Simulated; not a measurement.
## LiF (Fm-3m): V_F, q = +1

One charge state (+1) of a vacancy in LiF (Fm-3m), run in a cell of 54 host atoms with 1 F taken out.

Program: an electronic-structure code. Level of theory: plane-wave PAW DFT, PBEsol and HSE06; relaxation and single points of a defect supercell at fixed charge in a uniform background. Results are calculated unless marked as measured.

Report form: the programs' logs are mostly left out.

### Step 1. Starting point

The cell holds 53 atoms: 27 Li and 26 F. Its edges and angles: a = 8.499 Å, b = 8.499 Å, c = 8.499 Å, α = 60.0°, β = 60.0°, γ = 60.0°. It derives from LiF (space group Fm-3m). Nearest the centre at fractional (0.500, 0.500, 0.500): Li28 at 2.00 Å, Li32 at 2.00 Å, Li44 at 2.00 Å, Li34 at 2.00 Å, Li50 at 2.00 Å, Li46 at 2.00 Å, F12 at 2.83 Å, F16 at 2.83 Å. The cell carries charge +1.

Coordinates:

```xyz
53
Lattice="0.0000 6.0099 6.0099 6.0099 0.0000 6.0099 6.0099 6.0099 0.0000" Properties=species:S:1:pos:R:3 pbc="T T T"
Li    0.0000    0.0000    0.0000
F     2.0033    2.0033    2.0033
Li    2.0033    2.0033    0.0000
F     4.0066    4.0066    2.0033
Li    4.0066    4.0066    0.0000
F     6.0099    6.0099    2.0033
Li    2.0033    0.0000    2.0033
F     4.0066    2.0033    4.0066
Li    4.0066    2.0033    2.0033
F     6.0099    4.0066    4.0066
Li    6.0099    4.0066    2.0033
F     8.0132    6.0099    4.0066
Li    4.0066    0.0000    4.0066
F     6.0099    2.0033    6.0099
Li    6.0099    2.0033    4.0066
F     8.0132    4.0066    6.0099
Li    8.0132    4.0066    4.0066
F    10.0165    6.0099    6.0099
Li    0.0000    2.0033    2.0033
F     2.0033    4.0066    4.0066
Li    2.0033    4.0066    2.0033
F     4.0066    6.0099    4.0066
Li    4.0066    6.0099    2.0033
F     6.0099    8.0132    4.0066
Li    2.0033    2.0033    4.0066
F     4.0066    4.0066    6.0099
Li    4.0066    4.0066    4.0066
Li    6.0099    6.0099    4.0066
F     8.0132    8.0132    6.0099
Li    4.0066    2.0033    6.0099
F     6.0099    4.0066    8.0132
Li    6.0099    4.0066    6.0099
F     8.0132    6.0099    8.0132
Li    8.0132    6.0099    6.0099
F    10.0165    8.0132    8.0132
Li    0.0000    4.0066    4.0066
F     2.0033    6.0099    6.0099
Li    2.0033    6.0099    4.0066
F     4.0066    8.0132    6.0099
Li    4.0066    8.0132    4.0066
F     6.0099   10.0165    6.0099
Li    2.0033    4.0066    6.0099
F     4.0066    6.0099    8.0132
Li    4.0066    6.0099    6.0099
F     6.0099    8.0132    8.0132
Li    6.0099    8.0132    6.0099
F     8.0132   10.0165    8.0132
Li    4.0066    4.0066    8.0132
F     6.0099    6.0099   10.0165
Li    6.0099    6.0099    8.0132
F     8.0132    8.0132   10.0165
Li    8.0132    8.0132    8.0132
F    10.0165   10.0165   10.0165
```

The host's dielectric constants go in as inputs: 2.09 for the electrons alone, 9.46 with the ions, from a response run on this crystal (DFPT, PBEsol) at that run's own cell.

The cell's shortest repeat is 8.5 Å.

### Step 2. Relaxing the atoms, PBEsol

Random displacements of about 0.05 Å break the site symmetry at the start, so that the relaxation can reach a distorted minimum if there is one. Forces are taken at one point at (¼, ¼, ¼). The cell holds 1 electron fewer than the neutral one, with a uniform background that keeps it neutral on the whole.

File qp1.relax/input.yaml:

```yaml
crystal:
  lattice:
    - [0.0, 2.00329385, 2.00329385]
    - [2.00329385, 0.0, 2.00329385]
    - [2.00329385, 2.00329385, 0.0]
  atoms:
    - { symbol: Li, position: [0.0, 0.0, 0.0] }
    - { symbol: F, position: [0.5, 0.5, 0.5] }
  supercell: [3, 3, 3]
  defects: [{ vacancy: 27 }]
total_charge: 1
basis:
  ecutwfc: 420
  xc_grid: 2
hamiltonian:
  xc: pbesol
  pseudopotentials: { kind: paw, paw: { folder: soft_1 }, xc_functional: pbe }
kpoints:
  mp_grid: { grid: [1, 1, 1], shift: [0.25, 0.25, 0.25] }
scf:
  occupations: { method: fixed }
  max_iter: 60
output:
  forces: true
  charged_corrections:
    epsilon: 2.09
    static_epsilon: 9.46
    defect_position: [0.5, 0.5, 0.5]
relax:
  f_tol: 0.02
  max_steps: 60
  random_displacement: { amplitude: 0.05, seed: 1404 }
checkpoint:
  write: "../qp1.relax.run"
  compress: false
  write_wavefunctions: true
  write_every: 100000
```

Command:

```console
> dft run input.yaml --threads 8 --pin off --max-ram 18841MiB --backend cpu --events-out ev --progress --plain --runs-dir out
```

Wall time 6.6 s (8 threads of Arm Neoverse V2, shared host); peak memory 0.8 GiB.

The steps of the relaxation:

```csv
step,energy less that of the first step (eV),largest force component (eV/Å)
1,0.0000,1.6693
2,-1.1882,0.6217
3,-1.4756,0.0334
4,-1.4781,0.0026
```

The atoms that moved most (Å, from the sites as typed, ahead of the random displacement, the mean shift of all atoms taken out):

```csv
atom,dx,dy,dz,length
Li50,0.000,0.000,0.200,0.200
Li28,0.000,0.000,-0.200,0.200
Li34,0.200,0.000,0.000,0.200
Li32,0.000,-0.199,0.000,0.199
Li46,0.000,0.199,0.000,0.199
Li44,-0.199,0.000,0.000,0.199
F29,-0.042,-0.042,0.000,0.059
F33,-0.042,0.000,-0.042,0.059
```

The largest force component ends at 0.0026 eV/Å, within the tolerance of 0.02 eV/Å. The energy fell by 1.48 eV, counted from the randomly displaced start.

Neighbours of the ideal centre at the end:

```csv
atom,distance (Å)
Li32,2.196
Li44,2.201
Li50,2.201
Li34,2.205
Li28,2.205
Li46,2.210
F26,2.768
F31,2.768
F10,2.771
F16,2.771
F43,2.772
F33,2.774
F22,2.774
F45,2.778
F12,2.778
F39,2.779
```

### Step 3. Relaxing the atoms, HSE06

A change of functional changes the forces, most of all where a carrier localises, so the structure is relaxed again under HSE06.

The sampling is now the zone centre alone.

File qp1.hrelax/input.yaml:

```yaml
crystal:
  checkpoint: "../qp1.relax.run"
  host: checkpoint
total_charge: 1
basis:
  ecutwfc: 420
  xc_grid: 2
hamiltonian:
  xc: hse06
  pseudopotentials: { kind: paw, paw: { folder: soft_1 } }
kpoints:
  mp_grid: { grid: [1, 1, 1] }
scf:
  occupations: { method: fixed }
  max_iter: 60
output:
  forces: true
  charged_corrections:
    epsilon: 2.09
    static_epsilon: 9.46
    defect_position: [0.5, 0.5, 0.5]
relax:
  f_tol: 0.03
  max_steps: 40
  escape_saddle: false
checkpoint:
  read: "../qp1.relax.run"
  write: "../qp1.hrelax.run"
  compress: false
  write_wavefunctions: true
  write_every: 100000
```

It took 18 s on 8 threads; peak memory 0.95 GiB; 2.2 min of CPU time.

Hardly anything moved in the relaxation; the energy changed by under 0.2 meV an atom.

The largest force component ends at 0.0242 eV/Å, within the tolerance of 0.03 eV/Å. The energy fell by 0.00 eV.

The atoms nearest to the centre after the run:

```csv
atom,distance (Å)
Li32,2.198
Li44,2.203
Li50,2.203
Li34,2.207
Li28,2.207
Li46,2.212
F26,2.767
F31,2.767
F10,2.770
F16,2.770
F43,2.771
F33,2.773
F22,2.774
F45,2.777
F12,2.777
F39,2.778
```

### Step 4. Single point on the relaxed structure

This run also reports how far each state near the gap is spread.

File qp1.hyb/input.yaml:

```yaml
crystal:
  checkpoint: "../qp1.hrelax.run"
  host: checkpoint
total_charge: 1
basis:
  ecutwfc: 420
  xc_grid: 2
hamiltonian:
  xc: hse06
  pseudopotentials: { kind: paw, paw: { folder: soft_1 } }
kpoints:
  mp_grid: { grid: [1, 1, 1] }
scf:
  occupations: { method: fixed }
  max_iter: 60
output:
  forces: true
  charged_corrections:
    epsilon: 2.09
    static_epsilon: 9.46
    defect_position: [0.5, 0.5, 0.5]
  eigenvalues: true
  eigenstates: { localisation: true }
  populations: true
checkpoint:
  read: "../qp1.hrelax.run"
  write: "../qp1.hyb.run"
  compress: false
  write_wavefunctions: false
  write_every: 100000
```

Wall time 8.4 s (8 threads); peak memory 0.96 GiB; 56 s of CPU time.

States next to the filling edge at the first k-point, on the run's own zero (eigenstates.tsv). The participation number counts the atoms that a state is spread over, of 53; bands count from 0.

```csv
spin,band,energy (eV),occupation,participation,largest share on,share
both,125,-0.884,2.00,13.5,F2,0.14
both,126,-0.883,2.00,13.8,F4,0.13
both,127,-0.883,2.00,14.1,F8,0.13
both,128,-0.775,2.00,26.1,F2,0.06
both,129,-0.775,2.00,26.2,F4,0.06
both,130,-0.775,2.00,26.2,F47,0.06
both,131,8.627,0.00,12.8,Li28,0.11
both,132,11.287,0.00,49.8,Li1,0.03
both,133,12.367,0.00,39.3,F16,0.04
both,134,12.367,0.00,42.5,F47,0.04
both,135,12.367,0.00,39.9,F43,0.04
```

Under HSE06 at the zone centre alone, the highest filled state is spread over 26 of 53 atoms, and the lowest empty one, 9.40 eV above it, is spread over 13 of 53 atoms.

Löwdin populations of the atoms near the centre, and their excess over far atoms of the same element, which can also hold differences between inequivalent host sites (the log counts sites from 0):

```csv
atom,distance from the centre (Å),electrons,excess
Li32,2.20,2.193,-0.012
Li44,2.20,2.193,-0.012
Li50,2.20,2.194,-0.012
Li34,2.21,2.193,-0.012
Li28,2.21,2.194,-0.012
Li46,2.21,2.194,-0.012
F26,2.77,7.738,-0.003
F31,2.77,7.738,-0.003
```

### Step 5. Single point

The energy is taken again at one point at (¼, ¼, ¼), on the same structure.

The sampling is now one point at (¼, ¼, ¼).

qp1.hybq/input.yaml, as its differences from qp1.hyb/input.yaml of step 4:

```diff
@@ -11,3 +11,3 @@
 kpoints:
-  mp_grid: { grid: [1, 1, 1] }
+  mp_grid: { grid: [1, 1, 1], shift: [0.25, 0.25, 0.25] }
 scf:
@@ -22,7 +22,5 @@
   eigenvalues: true
-  eigenstates: { localisation: true }
-  populations: true
 checkpoint:
   read: "../qp1.hrelax.run"
-  write: "../qp1.hyb.run"
+  write: "../qp1.hybq.run"
   compress: false
```

Elapsed: 26 s, on 8 threads; peak memory 1.1 GiB; 3.1 min of CPU time.

Under HSE06 at one point at (¼, ¼, ¼) the largest force component on this structure is 0.02 eV/Å. Filled and empty levels lie 9.52 eV apart.

From the caveats of place-levels on the HSE06 run of this state at one point at (¼, ¼, ¼), each cut to its opening words:

- charge +1: how wide its charge is, is not read beside other atoms or cores, and a band state would take no correction
- charge +1: its alignment with the host at atomic sites is doubtful: the cell is too small to show whether the defect's potential has decayed: take a larger one

### Step 6. Results

| Item | Value |
| --- | --- |
| charge | +1 |
| total moment | none, the run has no spin polarisation |
| energy gained in the first finished relaxation of this state as set up | 1.48 eV, from the randomly displaced start |
| largest displacement from the ideal sites (HSE06) | 0.20 Å, counted against the far atoms |
| atoms nearest to the centre (HSE06) | Li 2.20, Li 2.20, Li 2.20, Li 2.21, Li 2.21, Li 2.21 Å |
| correction by place-levels, image charge and alignment (HSE06) | 0.12 eV |
| highest filled state at the first k-point | spread over 26 of 53 atoms |
| lowest empty state at the first k-point | 9.40 eV above it, spread over 13 of 53 atoms |

In words: At charge +1 the cell relaxes by 1.48 eV from its start (a figure that depends in part on that start) in its first finished relaxation; after the last one (HSE06) atoms stand up to 0.20 Å from the ideal sites; at the first k-point the highest filled state is spread over 26 of 53 atoms and the lowest empty one lies 9.40 eV above it. place-levels (HSE06) holds charge +1 at 0 μB, and puts (+1/0) at 7.62 eV above the valence top, with a gap of 11.55 eV. The energy fell by 1.478 eV from the randomly displaced start; against the sites as typed, Li50 ends farthest off, by 0.20 Å, once the mean shift is taken out. Limits: one k-point off the zone centre stands for the whole zone; the images are only 8.5 Å apart.

[Logs are printed without paths, hosts, clocks, repeated set-up lines and the standing remarks that a program may print on its own settings, such as how far it seeks lower states.]

[Hosts, paths, dates, database ids (printed as entryN), source tags and the programs' standing remarks are cut or masked in the printed files.]

[A defect's name tells the site on which it was built; relaxed atoms can leave that site.]

[For some hosts the program warned that the k-mesh of the response run may be too coarse for force constants and the static dielectric constant; such warnings are not shown here.]
